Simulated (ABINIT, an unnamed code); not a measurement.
## Lattice dynamics of H (I4/mmm) in two programs

How does H (I4/mmm) vibrate, and is this structure a minimum?

Method: DFT LDA, scalar-relativistic, plane waves, PseudoDojo norm-conserving pseudopotentials, in ABINIT 10.8.3.

### 1. The structure

Symmetry: I4/mmm, No. 139, tetragonal system. The conventional cell has a = 3.383 Å, b = 3.383 Å, c = 4.117 Å, α = 90.00°, β = 90.00°, γ = 90.00°. Nearest to H lie 1 H at 0.74 Å.

### 2. A first look

A first run with smearing and empty bands tells whether the crystal has a gap, which decides between fixed occupations and smearing later on.

File probe.abi:

```
# ground state
tolvrs 1.0d-08
prtden 1
prtwf 1
prtpot 1

# basis, mesh and filling
ecut 31.0
ngkpt 8 8 8
nshiftk 1
shiftk 0.0 0.0 0.0
istwfk *1
occopt 7
tsmear 0.005
nband 6
nstep 100
diemac 9.0
prtebands 0
prtgsr 0
useylm 1

# cell and atoms
acell 3*1.0 Angstrom
rprim 
    -1.69153447 1.69153447 2.05847399
    1.69153447 -1.69153447 2.05847399
    1.69153447 1.69153447 -2.05847399
ntypat 1
znucl 1
natom 2
typat 1 1
xred 
    0.9098622900 0.9098622900 0.0
    0.0901377100 0.0901377100 0.0
pp_dirpath "./pseudo"
pseudos "H.upf"
```

Launch:

```bash
> OMP_NUM_THREADS=1 mpirun -n 2 abinit probe.abi > probe.log
```

Numbers of over 12 decimals in the logs are rounded to 6 here.

probe.abo, the main output file:

```text
[banners, grids, parts of the stress and lines that vanish by symmetry left out]
- input  file    -> probe.abi
- output file    -> probe.abo
- root for input  files -> probei
[...]
Symmetries : space group I4/m m m (#139); Bravais tI (body-center tetrag.)
[...]
mpw =        1336          nfft =       27000          nkpt =          59
[...]
== DATASET  1 ==================================================================
[...]
cutoff_energies: {ecut:  31.0, pawecutdg:  -1.0, }
[...]
ETOT  1  -1.132419    -1.132E+00 2.638E-02 2.918E+01
 ETOT  2  -1.140012    -7.593E-03 1.076E-03 2.381E-01
 ETOT  3  -1.140022    -1.018E-05 3.234E-05 2.423E-02
 ETOT  4  -1.140023    -1.596E-06 6.382E-06 7.226E-05
 ETOT  5  -1.140023    -3.083E-09 9.018E-07 1.472E-06
 ETOT  6  -1.140023    -6.439E-11 5.017E-06 2.502E-08
 ETOT  7  -1.140023    -4.156E-12 2.700E-07 5.334E-10
 At SCF step    7       vres2   =  5.33E-10 < tolvrs=  1.00E-08 =>converged.
[...]
sigma(1 1)=  2.98430480E-05  sigma(3 2)=  0.00000000E+00
  sigma(2 2)=  2.98430480E-05  sigma(3 1)=  0.00000000E+00
  sigma(3 3)= -1.32280958E-04  sigma(2 1)=  0.00000000E+00
[...]
convergence: {deltae: -4.156E-12, res2:  5.334E-10, residm:  2.700E-07, diffor: null, }
etotal    :  -1.14002339E+00
[...]
sigma(1 1)=  2.98430480E-05  sigma(3 2)=  0.00000000E+00
  sigma(2 2)=  2.98430480E-05  sigma(3 1)=  0.00000000E+00
  sigma(3 3)= -1.32280958E-04  sigma(2 1)=  0.00000000E+00
[...]
- sigma(1 1)=  8.78012784E-01  sigma(3 2)=  0.00000000E+00
- sigma(2 2)=  8.78012784E-01  sigma(3 1)=  0.00000000E+00
- sigma(3 3)= -3.89184015E+00  sigma(2 1)=  0.00000000E+00
[...]
fcart     -1.5032030575E-18 -3.2379265335E-18 -1.7936937418E-02
           strten      2.9843047957E-05  2.9843047957E-05 -1.3228095806E-04
================================================================================

[key lines of the parts left out:]
pressure_GPa:   7.1194E-01
```

Elapsed: 4.9 s, on 2 MPI ranks of Arm Neoverse V2, shared host.

Numbers from this step:

| Item | Value |
| --- | --- |
| volume per atom | 11.78 Å³ |
| pressure | 0.7119 GPa |
| gap on the k-mesh | 8.310 eV |

A gap of 8.3 eV opens on this mesh, so the crystal is taken as an insulator; the printed pressure holds the stress of the finite basis too.

### 3. Relaxing the cell and atoms

Frequencies change by per cents with a per cent of volume, so the structure is first brought to rest at this level of theory.

File relax.abi:

```
# relaxation
ionmov 2
optcell 2
ecutsm 0.5
dilatmx 1.08
ntime 40
tolmxf 1.0d-05
tolvrs 1.0d-14
prtwf 0
prtden 0
chksymtnons 0

# basis, mesh and filling
ecut 31.0
ngkpt 8 8 8
nshiftk 1
shiftk 0.0 0.0 0.0
istwfk *1
occopt 1
nband 1
nstep 100
diemac 9.0
prtebands 0
prtgsr 0
useylm 1

# cell and atoms
acell 3*1.0 Angstrom
rprim 
    -1.69153447 1.69153447 2.05847399
    1.69153447 -1.69153447 2.05847399
    1.69153447 1.69153447 -2.05847399
ntypat 1
znucl 1
natom 2
typat 1 1
xred 
    0.9098622900 0.9098622900 0.0
    0.0901377100 0.0901377100 0.0
pp_dirpath "./pseudo"
pseudos "H.upf"
```

Launch:

```bash
> OMP_NUM_THREADS=1 mpirun -n 2 abinit relax.abi > relax.log
```

relax.abo, the main output file:

```text
[banners, grids, parts of the stress and lines that vanish by symmetry left out]
- input  file    -> relax.abi
- output file    -> relax.abo
- root for input  files -> relaxi
[...]
Symmetries : space group I4/m m m (#139); Bravais tI (body-center tetrag.)
[...]
mpw =        1674          nfft =       46656          nkpt =          59
[...]
== DATASET  1 ==================================================================
[...]
cutoff_energies: {ecut:  31.0, pawecutdg:  -1.0, }
[...]
ETOT  1  -1.132972    -1.133E+00 2.608E-05 5.102E+01
 ETOT  2  -1.140002    -7.030E-03 4.511E-08 4.049E-01
 ETOT  3  -1.140014    -1.150E-05 1.100E-07 4.398E-02
 ETOT  4  -1.140015    -1.700E-06 1.063E-08 1.251E-04
 ETOT  5  -1.140015    -3.301E-09 2.810E-11 2.475E-06
[...]
At SCF step   10       vres2   =  5.54E-17 < tolvrs=  1.00E-14 =>converged.
[...]
sigma(1 1)=  2.44431513E-05  sigma(3 2)=  0.00000000E+00
  sigma(2 2)=  2.44431513E-05  sigma(3 1)=  0.00000000E+00
  sigma(3 3)= -1.36103925E-04  sigma(2 1)=  0.00000000E+00
[...]
convergence: {deltae: -3.597E-14, res2:  5.538E-17, residm:  6.346E-21, diffor: null, }
etotal    :  -1.14001533E+00
[...]
ETOT  1  -1.140433    -1.140E+00 9.951E-04 1.191E-01
[...]
At SCF step    8       vres2   =  1.86E-15 < tolvrs=  1.00E-14 =>converged.
[...]
sigma(1 1)=  2.51662146E-05  sigma(3 2)=  0.00000000E+00
  sigma(2 2)=  2.51662146E-05  sigma(3 1)=  0.00000000E+00
  sigma(3 3)= -5.39963162E-06  sigma(2 1)=  0.00000000E+00
[...]
convergence: {deltae:  4.263E-14, res2:  1.862E-15, residm:  9.142E-20, diffor: null, }
etotal    :  -1.14043916E+00
[...]
ETOT  1  -1.140460    -1.140E+00 5.223E-03 4.538E-03
[...]
At SCF step    8       vres2   =  3.37E-16 < tolvrs=  1.00E-14 =>converged.
[...]
sigma(1 1)=  2.52412127E-05  sigma(3 2)=  0.00000000E+00
  sigma(2 2)=  2.52412127E-05  sigma(3 1)=  0.00000000E+00
  sigma(3 3)=  1.91063643E-05  sigma(2 1)=  0.00000000E+00
[...]
convergence: {deltae: -2.998E-14, res2:  3.372E-16, residm:  4.780E-21, diffor: null, }
etotal    :  -1.14046021E+00
[...]
ETOT  1  -1.140473    -1.140E+00 1.040E-02 1.019E-02
[...]
At SCF step    8       vres2   =  1.31E-15 < tolvrs=  1.00E-14 =>converged.
[...]
sigma(1 1)=  2.52625267E-05  sigma(3 2)=  0.00000000E+00
  sigma(2 2)=  2.52625267E-05  sigma(3 1)=  0.00000000E+00
  sigma(3 3)=  2.98329492E-05  sigma(2 1)=  0.00000000E+00
[...]
convergence: {deltae:  2.554E-14, res2:  1.308E-15, residm:  1.121E-20, diffor: null, }
etotal    :  -1.14047361E+00
[...]
ETOT  1  -1.140499    -1.140E+00 6.532E-07 2.923E-01
[...]
sigma(1 1)=  2.51910102E-05  sigma(3 2)=  0.00000000E+00
  sigma(2 2)=  2.51910102E-05  sigma(3 1)=  0.00000000E+00
[...]
convergence: {deltae:  4.263E-14, res2:  1.409E-16, residm:  4.140E-21, diffor: null, }
etotal    :  -1.14052752E+00
[...]
ETOT  1  -1.140466    -1.140E+00 6.002E-02 1.906E+00
[...]
convergence: {deltae:  1.910E-14, res2:  4.577E-16, residm:  1.541E-20, diffor: null, }
etotal    :  -1.14065318E+00
[...]
ETOT  1  -1.138860    -1.139E+00 4.812E-03 2.518E+01
[...]
convergence: {deltae: -1.088E-14, res2:  9.307E-16, residm:  3.767E-20, diffor: null, }
etotal    :  -1.14106958E+00
[...]
ETOT  1  -1.140081    -1.140E+00 7.875E-02 1.514E+01
[...]
convergence: {deltae:  4.219E-15, res2:  1.002E-16, residm:  6.163E-21, diffor: null, }
etotal    :  -1.14132654E+00
[...]
ETOT  1  -1.141480    -1.141E+00 5.110E-10 4.150E-02
[...]
convergence: {deltae: -6.217E-15, res2:  1.162E-16, residm:  1.248E-21, diffor: null, }
etotal    :  -1.14148123E+00
[...]
ETOT  1  -1.141561    -1.142E+00 3.485E-03 2.272E-01
[...]
convergence: {deltae: -1.799E-14, res2:  7.378E-16, residm:  1.598E-20, diffor: null, }
etotal    :  -1.14157906E+00
[...]
convergence: {deltae: -2.887E-15, res2:  7.393E-15, residm:  1.214E-19, diffor: null, }
etotal    :  -1.14158026E+00
[...]
convergence: {deltae: -1.954E-14, res2:  2.861E-15, residm:  1.713E-20, diffor: null, }
etotal    :  -1.14158042E+00
[...]
convergence: {deltae:  2.753E-14, res2:  5.891E-16, residm:  1.279E-20, diffor: null, }
etotal    :  -1.14158171E+00
[...]
convergence: {deltae:  2.220E-16, res2:  3.579E-15, residm:  1.706E-19, diffor: null, }
etotal    :  -1.14158358E+00
[...]
convergence: {deltae:  1.266E-14, res2:  2.882E-16, residm:  7.817E-21, diffor: null, }
etotal    :  -1.14158781E+00
[...]
ETOT  1  -1.141586    -1.142E+00 1.086E-01 4.833E-01
[...]
convergence: {deltae:  1.910E-14, res2:  2.050E-15, residm:  7.593E-20, diffor: null, }
etotal    :  -1.14159232E+00
[...]
ETOT  1  -1.141596    -1.142E+00 2.274E-10 3.969E-02
[...]
convergence: {deltae:  6.017E-14, res2:  6.291E-15, residm:  3.783E-19, diffor: null, }
etotal    :  -1.14159883E+00
[...]
ETOT  1  -1.141605    -1.142E+00 5.146E-07 4.059E-02
[...]
convergence: {deltae: -6.972E-14, res2:  3.153E-16, residm:  7.362E-21, diffor: null, }
etotal    :  -1.14160694E+00
[...]
ETOT  1  -1.141608    -1.142E+00 1.227E-07 6.908E-03
[...]
convergence: {deltae:  5.596E-14, res2:  3.904E-15, residm:  4.802E-20, diffor: null, }
etotal    :  -1.14160798E+00
[...]
ETOT  1  -1.141608    -1.142E+00 8.783E-10 1.549E-03
[...]
At SCF step    7       vres2   =  9.64E-16 < tolvrs=  1.00E-14 =>converged.
[...]
sigma(2 2)=  8.64111417E-08  sigma(3 1)=  0.00000000E+00
  sigma(3 3)=  1.50234645E-07  sigma(2 1)=  0.00000000E+00
[...]
convergence: {deltae: -1.910E-14, res2:  9.640E-16, residm:  6.438E-21, diffor: null, }
etotal    :  -1.14160806E+00
[...]
ETOT  1  -1.141608    -1.142E+00 6.219E-10 1.079E-04
[...]
ETOT  5  -1.141608     1.665E-14 1.573E-17 1.559E-12
 ETOT  6  -1.141608    -1.554E-14 1.105E-19 4.343E-15
 At SCF step    6       vres2   =  4.34E-15 < tolvrs=  1.00E-14 =>converged.
[...]
sigma(1 1)=  5.69480711E-10  sigma(3 2)=  0.00000000E+00
  sigma(2 2)=  5.69480711E-10  sigma(3 1)=  0.00000000E+00
  sigma(3 3)= -8.16969722E-08  sigma(2 1)=  0.00000000E+00
[...]
convergence: {deltae: -1.554E-14, res2:  4.343E-15, residm:  1.105E-19, diffor: null, }
etotal    :  -1.14160806E+00
[...]
At Broyd/MD step  21, gradients are converged :
[...]
sigma(1 1)=  5.69480711E-10  sigma(3 2)=  0.00000000E+00
  sigma(2 2)=  5.69480711E-10  sigma(3 1)=  0.00000000E+00
  sigma(3 3)= -8.16969722E-08  sigma(2 1)=  0.00000000E+00
[...]
- sigma(1 1)=  1.67547010E-05  sigma(3 2)=  0.00000000E+00
- sigma(2 2)=  1.67547010E-05  sigma(3 1)=  0.00000000E+00
- sigma(3 3)= -2.40360791E-03  sigma(2 1)=  0.00000000E+00
[...]
fcart     -2.4189918674E-22  1.8161728689E-22 -6.3872251085E-06
           strten      5.6948071058E-10  5.6948071058E-10 -8.1696972214E-08
================================================================================

[key lines of the parts left out:]
pressure_GPa:   7.9003E-04
Total energy (etotal) [Ha]= -1.14160805671457E+00
```

Elapsed: 47 s, on 2 MPI ranks.

Step by step:

| step | energy less that of the first step (eV) | largest force (eV/Å) | volume (Å³) |
| --- | --- | --- | --- |
| 1 | 0.0000 | 0.9227 | 23.56 |
| 2 | -0.0115 | 0.1603 | 23.62 |
| 3 | -0.0121 | 0.0215 | 23.58 |
| 4 | -0.0125 | 0.0387 | 23.50 |
| 5 | -0.0139 | 0.1865 | 23.06 |
| 6 | -0.0174 | 0.3669 | 21.95 |
| 7 | -0.0287 | 0.6759 | 18.03 |
| 8 | -0.0357 | 0.6278 | 15.44 |
| 9 | -0.0399 | 0.3970 | 15.57 |
| 10 | -0.0426 | 0.0324 | 15.38 |
| 11 | -0.0426 | 0.0035 | 15.31 |
| 12 | -0.0426 | 0.0081 | 15.30 |
| 13 | -0.0426 | 0.0335 | 15.27 |
| 14 | -0.0427 | 0.0626 | 15.27 |
| 15 | -0.0428 | 0.1010 | 15.29 |
| 16 | -0.0429 | 0.1542 | 15.24 |
| 17 | -0.0431 | 0.1116 | 15.34 |
| 18 | -0.0433 | 0.0384 | 15.37 |
| 19 | -0.0433 | 0.0009 | 15.31 |
| 20 | -0.0433 | 0.0002 | 15.33 |
| 21 | -0.0433 | 0.0003 | 15.33 |

| cell as run | before | after | change |
| --- | --- | --- | --- |
| a (Å) | 3.156 | 2.773 | -12.1 % |
| b (Å) | 3.156 | 2.773 | -12.1 % |
| c (Å) | 3.156 | 2.773 | -12.1 % |
| α (°) | 115.18 | 118.89 | +3.2 % |
| β (°) | 115.18 | 118.89 | +3.2 % |
| γ (°) | 98.58 | 91.94 | -6.7 % |
| volume (Å³/atom) | 11.78 | 7.66 | -34.9 % |

The atoms that moved most (Å, as changes of fractional coordinates times the final cell):

| atom | dx | dy | dz | length |
| --- | --- | --- | --- | --- |
| H1 | 0.000 | 0.000 | -0.038 | 0.038 |
| H2 | 0.000 | 0.000 | 0.038 | 0.038 |

The relaxed structure:

```xyz
2
Lattice="-1.4099 1.4099 1.9276 1.4099 -1.4099 1.9276 1.4099 1.4099 -1.9276" Properties=species:S:1:pos:R:3 pbc="T T T"
H     0.0000    0.0000    3.4702
H     0.0000    0.0000    0.3851
```

Numbers from this step:

- volume per atom: 7.664 Å³
- pressure: 7.90e-4 GPa

The volume changes by -34.9 % in this run and stands -34.9 % from the first cell.

### 4. Self-consistent run for the response

First-order wavefunctions inherit every error of the ground state, hence the very tight tolvrs.

File gs.abi:

```
# ground state
tolvrs 1.0d-16
prtden 1
prtwf 1
prtpot 1

# basis, mesh and filling
ecut 31.0
ngkpt 8 8 8
nshiftk 1
shiftk 0.0 0.0 0.0
istwfk *1
occopt 1
nband 1
nstep 100
diemac 9.0
prtebands 0
prtgsr 0
useylm 1

# cell and atoms
acell 3*1.0 Angstrom
rprim 
    -1.409912156 1.409912156 1.92764243
    1.409912156 -1.409912156 1.92764243
    1.409912156 1.409912156 -1.92764243
ntypat 1
znucl 1
natom 2
typat 1 1
xred 
    0.9001183123 0.9001183123 0.0
    0.0998816877 0.0998816877 0.0
pp_dirpath "./pseudo"
pseudos "H.upf"
```

Launch:

```bash
> OMP_NUM_THREADS=1 mpirun -n 2 abinit gs.abi > gs.log
```

gs.abo, the main output file:

```text
[banners, grids, parts of the stress and lines that vanish by symmetry left out]
- input  file    -> gs.abi
- output file    -> gs.abo
- root for input  files -> gsi
[...]
Symmetries : space group I4/m m m (#139); Bravais tI (body-center tetrag.)
[...]
mpw =         877          nfft =       27000          nkpt =          59
[...]
== DATASET  1 ==================================================================
[...]
cutoff_energies: {ecut:  31.0, pawecutdg:  -1.0, }
[...]
ETOT  1  -1.136814    -1.137E+00 6.423E-05 2.633E+01
 ETOT  2  -1.141611    -4.797E-03 8.114E-09 1.047E-01
 ETOT  3  -1.141616    -5.797E-06 4.415E-08 7.197E-03
 ETOT  4  -1.141617    -3.711E-07 2.238E-09 2.038E-05
 ETOT  5  -1.141617    -3.933E-10 3.108E-12 1.832E-07
 ETOT  6  -1.141617    -3.357E-12 3.695E-14 4.731E-10
 ETOT  7  -1.141617    -2.576E-14 2.740E-16 3.515E-12
 ETOT  8  -1.141617    -7.550E-15 1.564E-18 2.433E-14
 ETOT  9  -1.141617     5.773E-15 1.243E-20 6.309E-17
 At SCF step    9       vres2   =  6.31E-17 < tolvrs=  1.00E-16 =>converged.
[...]
sigma(1 1)=  8.73743008E-06  sigma(3 2)=  0.00000000E+00
  sigma(2 2)=  8.73743008E-06  sigma(3 1)=  0.00000000E+00
  sigma(3 3)=  5.89341150E-06  sigma(2 1)=  0.00000000E+00
[...]
convergence: {deltae:  5.773E-15, res2:  6.309E-17, residm:  1.243E-20, diffor: null, }
etotal    :  -1.14161686E+00
[...]
sigma(1 1)=  8.73743008E-06  sigma(3 2)=  0.00000000E+00
  sigma(2 2)=  8.73743008E-06  sigma(3 1)=  0.00000000E+00
  sigma(3 3)=  5.89341150E-06  sigma(2 1)=  0.00000000E+00
[...]
- sigma(1 1)=  2.57064068E-01  sigma(3 2)=  0.00000000E+00
- sigma(2 2)=  2.57064068E-01  sigma(3 1)=  0.00000000E+00
- sigma(3 3)=  1.73390153E-01  sigma(2 1)=  0.00000000E+00
[...]
fcart      2.4002845718E-23  2.4002845718E-23  3.7022842935E-07
           strten      8.7374300838E-06  8.7374300838E-06  5.8934114984E-06
================================================================================

[key lines of the parts left out:]
pressure_GPa:  -2.2917E-01
```

The job ended after 3.3 s (2 MPI ranks; 5 s of CPU time).

Numbers from this step:

| Item | Value |
| --- | --- |
| pressure | -0.2292 GPa |

The cell stands at -0.23 GPa: the relaxation ran with a smoothed cutoff, and the difference is a stress of the finite basis.

### 5. The gap at rest

Empty bands on the ground state's density check that the gap assumed so far is there in this cell.

File gap.abi:

```
# empty bands on the ground state's density
iscf -2
getden_filepath "gso_DEN"
tolwfr 1.0d-12
nbdbuf 2
prtwf 0

# basis, mesh and filling
ecut 31.0
ngkpt 8 8 8
nshiftk 1
shiftk 0.0 0.0 0.0
istwfk *1
occopt 1
nband 5
nstep 100
diemac 9.0
prtebands 0
prtgsr 0
useylm 1

# cell and atoms
acell 3*1.0 Angstrom
rprim 
    -1.409912156 1.409912156 1.92764243
    1.409912156 -1.409912156 1.92764243
    1.409912156 1.409912156 -1.92764243
ntypat 1
znucl 1
natom 2
typat 1 1
xred 
    0.9001183123 0.9001183123 0.0
    0.0998816877 0.0998816877 0.0
pp_dirpath "./pseudo"
pseudos "H.upf"
```

Launch:

```bash
> OMP_NUM_THREADS=1 mpirun -n 2 abinit gap.abi > gap.log
```

gap.abo, the main output file:

```text
[banners, grids, parts of the stress and lines that vanish by symmetry left out]
- input  file    -> gap.abi
- output file    -> gap.abo
- root for input  files -> gapi
[...]
Symmetries : space group I4/m m m (#139); Bravais tI (body-center tetrag.)
[...]
mpw =         877          nfft =       27000          nkpt =          59
[...]
== DATASET  1 ==================================================================
[...]
cutoff_energies: {ecut:  31.0, pawecutdg:  -1.0, }
[...]
-outvars: echo values of variables after computation
            acell      1.8897261259E+00  1.8897261259E+00  1.8897261259E+00 Bohr
================================================================================
```

The job ended after 2.7 s (2 MPI ranks).

Read from the output:

* gap on the k-mesh: 7.182 eV

In this cell the gap on the mesh is 7.2 eV, indirect (smallest direct 7.7 eV), so fixed occupations hold.

(Part 1 of 5 ends here.)

[Host names and launcher messages were left out of these logs when they were recorded.]

[Logs are printed without paths, hosts, clocks, repeated set-up lines and the standing remarks that a program may print on its own settings, such as how far it seeks lower states.]

[Hosts, paths, dates, database ids (printed as entryN), source tags and the programs' standing remarks are cut or masked in the printed files.]
